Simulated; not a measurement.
# MnPt3: which magnetic order is lowest, part 2 of 2

Wanted: the moments of MnPt3 and the energy of each order that was tried.

Plane-wave spin-polarised DFT; first run at PBEsol; each input names its own settings.

So far, largest site moment (μB): step 2 (order 1, typed as ferro +) 3.74; step 3 (order 2, typed as antiferro q=(1/2,1/2,1/2) +−) 3.69.

## (4) Order 3, typed as antiferro q=(0,1/2,1/2) +−

Level of this step: PBEsol; plane-wave spin-polarised DFT, collinear, default PAW files, self-consistent single point.

A self-consistent run from these starting moments shows which magnetic state they lead to.

This order needs a doubled cell of 8 atoms.

This run holds the same structure in another cell (a 7.800 → 3.900 Å, b 5.515 → 7.800 Å, α 60.0 → 45.0°, β 45.0 → 90.0°, γ 45.0 → 90.0°).

input.yaml

```yaml
crystal:
  lattice:
    - [3.9, 0.0, 0.0]
    - [0.0, 7.8, 0.0]
    - [0.0, 3.9, 3.9]
  atoms:
    - { symbol: Mn, position: [0.0, 0.0, 0.0], spin: 3.5 }
    - { symbol: Mn, position: [0.0, 0.5, 0.0], spin: -3.5 }
    - { symbol: Pt, position: [0.0, 0.0, 0.5] }
    - { symbol: Pt, position: [0.0, 0.5, 0.5] }
    - { symbol: Pt, position: [0.5, 0.75, 0.5] }
    - { symbol: Pt, position: [0.5, 0.25, 0.5] }
    - { symbol: Pt, position: [0.5, 0.25, 0.0] }
    - { symbol: Pt, position: [0.5, 0.75, 0.0] }
magnetization:
  spin_polarized: true
kpoints:
  mp_grid: { grid: [12, 6, 12] }
hamiltonian:
  xc: pbesol
scf:
  occupations: { method: fermi_dirac, width: 0.05 }
  lower_state_search: "off"
checkpoint:
  write: ground.run
  compress: false
  write_wavefunctions: false
  write_every: 100000
```

Command:

```sh
$ dft run input.yaml --threads 4 --pin off --max-ram 8192MiB --backend cpu --events-out ev --progress --plain --runs-dir out
```

Numbers of over 12 decimals in the logs are rounded to 6 here.

Output:

```text
[...]
Crystal: 8 atoms, lattice volume = 118.638 Å³
Basis set: ecut = 420 eV, 2321 PW (Γ)
Bands: 87, of which v1, the nominal top of the filled ones, is band 69 counted from 1 (68 counted from 0)
Symmetry: 16 space group operations
[...]
k-points: 112 of 864
[...]
Starting moments: Σ|m| = 7 μB on 2 of 8 sites
[...]
Free energy (F): -82042.852527 eV
[...]
Internal energy: -82042.790425 eV  (E = F + TS)
E sigma→0 (E₀):  -82042.821476 eV
Entropy (-TS):   -0.062102 eV (-7.763 meV/atom)
Fermi energy:    21.317910 eV
[...]
[key lines of the parts left out:]
SCF converged after 13 iterations
Magnetization: 0.0000 μB (69.0000 up, 69.0000 down)
```

The job ended after 32 s (4 threads of Arm Neoverse V1, shared host; peak memory 1.4 GiB).

Site moment by atom:

```
atom  site moment (μB)
 Mn1              3.71
 Mn2             -3.71
 Pt3              0.00
 Pt4              0.00
 Pt5              0.00
 Pt6              0.00
 Pt7              0.00
 Pt8              0.00
```

The run ends antiferromagnetic, with moments up to 3.71 μB, 7.56 meV an atom above the first run in free energy.

## (5) Start 4: antiferro q=(0,0,1/2) +−

A self-consistent run from these starting moments shows which magnetic state they lead to.

This order needs a doubled cell of 8 atoms.

This run holds the same structure in another cell (b 7.800 → 3.900 Å, c 5.515 → 7.800 Å, α 45.0 → 90.0°).

input.yaml, the sections that differ from step 4:

```yaml
crystal:
  lattice:
    - [3.9, 0.0, 0.0]
    - [0.0, 3.9, 0.0]
    - [0.0, 0.0, 7.8]
  atoms:
    - { symbol: Mn, position: [0.0, 0.0, 0.0], spin: 3.5 }
    - { symbol: Mn, position: [0.0, 0.0, 0.5], spin: -3.5 }
    - { symbol: Pt, position: [0.0, 0.5, 0.25] }
    - { symbol: Pt, position: [0.0, 0.5, 0.75] }
    - { symbol: Pt, position: [0.5, 0.0, 0.25] }
    - { symbol: Pt, position: [0.5, 0.0, 0.75] }
    - { symbol: Pt, position: [0.5, 0.5, 0.0] }
    - { symbol: Pt, position: [0.5, 0.5, 0.5] }
kpoints:
  mp_grid: { grid: [12, 12, 6] }
# magnetization, hamiltonian, scf, checkpoint: as in step 4
```

Output:

```text
[...]
Crystal: 8 atoms, lattice volume = 118.638 Å³
Basis set: ecut = 420 eV, 2355 PW (Γ)
Bands: 87, of which v1, the nominal top of the filled ones, is band 69 counted from 1 (68 counted from 0)
Symmetry: 16 space group operations
[...]
k-points: 112 of 864
[...]
Starting moments: Σ|m| = 7 μB on 2 of 8 sites
[...]
Free energy (F): -82042.832357 eV
[...]
Internal energy: -82042.762176 eV  (E = F + TS)
E sigma→0 (E₀):  -82042.797267 eV
Entropy (-TS):   -0.070181 eV (-8.773 meV/atom)
Fermi energy:    21.312058 eV
[...]
[key lines of the parts left out:]
SCF converged after 13 iterations
Magnetization: 0.0000 μB (69.0000 up, 69.0000 down)
```

Wall time 30 s (4 threads); peak memory 1.4 GiB; 1.9 min of CPU time.

The run ends antiferromagnetic, with moments up to 3.71 μB, 10.1 meV an atom above the first run in free energy.

## (6) The states side by side

Lowest of the starts tried; no proof of the ground state. Ranking, by row:

```
                 typed order        final state  order kept  energy over the lowest (meV an atom)  energy (meV a magnetic atom)  largest moment (μB)  net moment (μB a cell)  atoms
                     ferro +      ferromagnetic         yes                                     0                             0                3.737                   4.194      4
  antiferro q=(0,1/2,1/2) +-  antiferromagnetic         yes                                  7.56                         30.24                3.705                       0      8
    antiferro q=(0,0,1/2) +-  antiferromagnetic         yes                                 10.08                         40.32                 3.71                       0      8
antiferro q=(1/2,1/2,1/2) +-  antiferromagnetic         yes                                 47.93                         191.7                3.689                       0      8
```

## (7) Check by the couplings

Couplings from a run on the lowest state (constrained moments), the nearest shells, then any above a tenth of the largest J:

```
 pair  distance (Å)  mean J (meV)  range within the shell (meV)
Mn–Mn          3.90          9.39                             0
Mn–Mn          5.52         -2.09                             0
Mn–Mn          6.75          2.13                             0
Mn–Mn          7.80         -1.05                             0
Mn–Mn          8.72        0.0467                             0
Mn–Mn          9.55         0.123                             0
```

With E = −Σ J e·e over ordered pairs, summed pair by pair out to 11.03 Å, the orders cost (meV a magnetic atom):

```
                 typed order  self-consistent  from the couplings
                     ferro +              0.0                 0.0
  antiferro q=(0,1/2,1/2) +-             30.2                47.1
    antiferro q=(0,0,1/2) +-             40.3                42.8
antiferro q=(1/2,1/2,1/2) +-            191.7               148.9
```

## (8) Outcome

- lowest state found: ferromagnetic (typed ferro +)
- largest site moment in that state: 3.74 μB
- net moment a cell in that state: 4.19 μB
- next state: antiferromagnetic, 30.2 meV a magnetic atom higher

**Reading.** Of the runs that finished, the ferromagnetic state from the start «ferro +» lies lowest, with moments up to 3.74 μB, 30 meV a magnetic atom below the next, an antiferromagnetic state. The moments on Mn change by no more than 2 % between the orders, so they keep their size. The couplings rank the orders otherwise than the self-consistent runs; why was not tested.

What this leaves open: Only free energies at a smearing of 0.05 eV are compared; with states at the Fermi level the differences shift at zero width. Only 4 distinct collinear end states were compared; further patterns, canted and longer-period orders are not in the ranking. The cell is a database entry; whether it is the phase that this substance takes at low temperature was not checked, so the results belong to this structure alone. The program's own search for lower states was off in the run that this rests on.

[Logs and program files are shortened in this print: banners, set-up blocks, solver, clock and traceback lines can be left out without a mark of their own.]

[Logs are printed without paths, hosts, clocks, repeated set-up lines and the standing remarks that a program may print on its own settings, such as how far it seeks lower states.]

[Hosts, paths, dates, database ids (printed as entryN), source tags and the programs' standing remarks are cut or masked in the printed files.]

[Where a cell is said to come from a database of computed structures, the database is the Materials Project.]
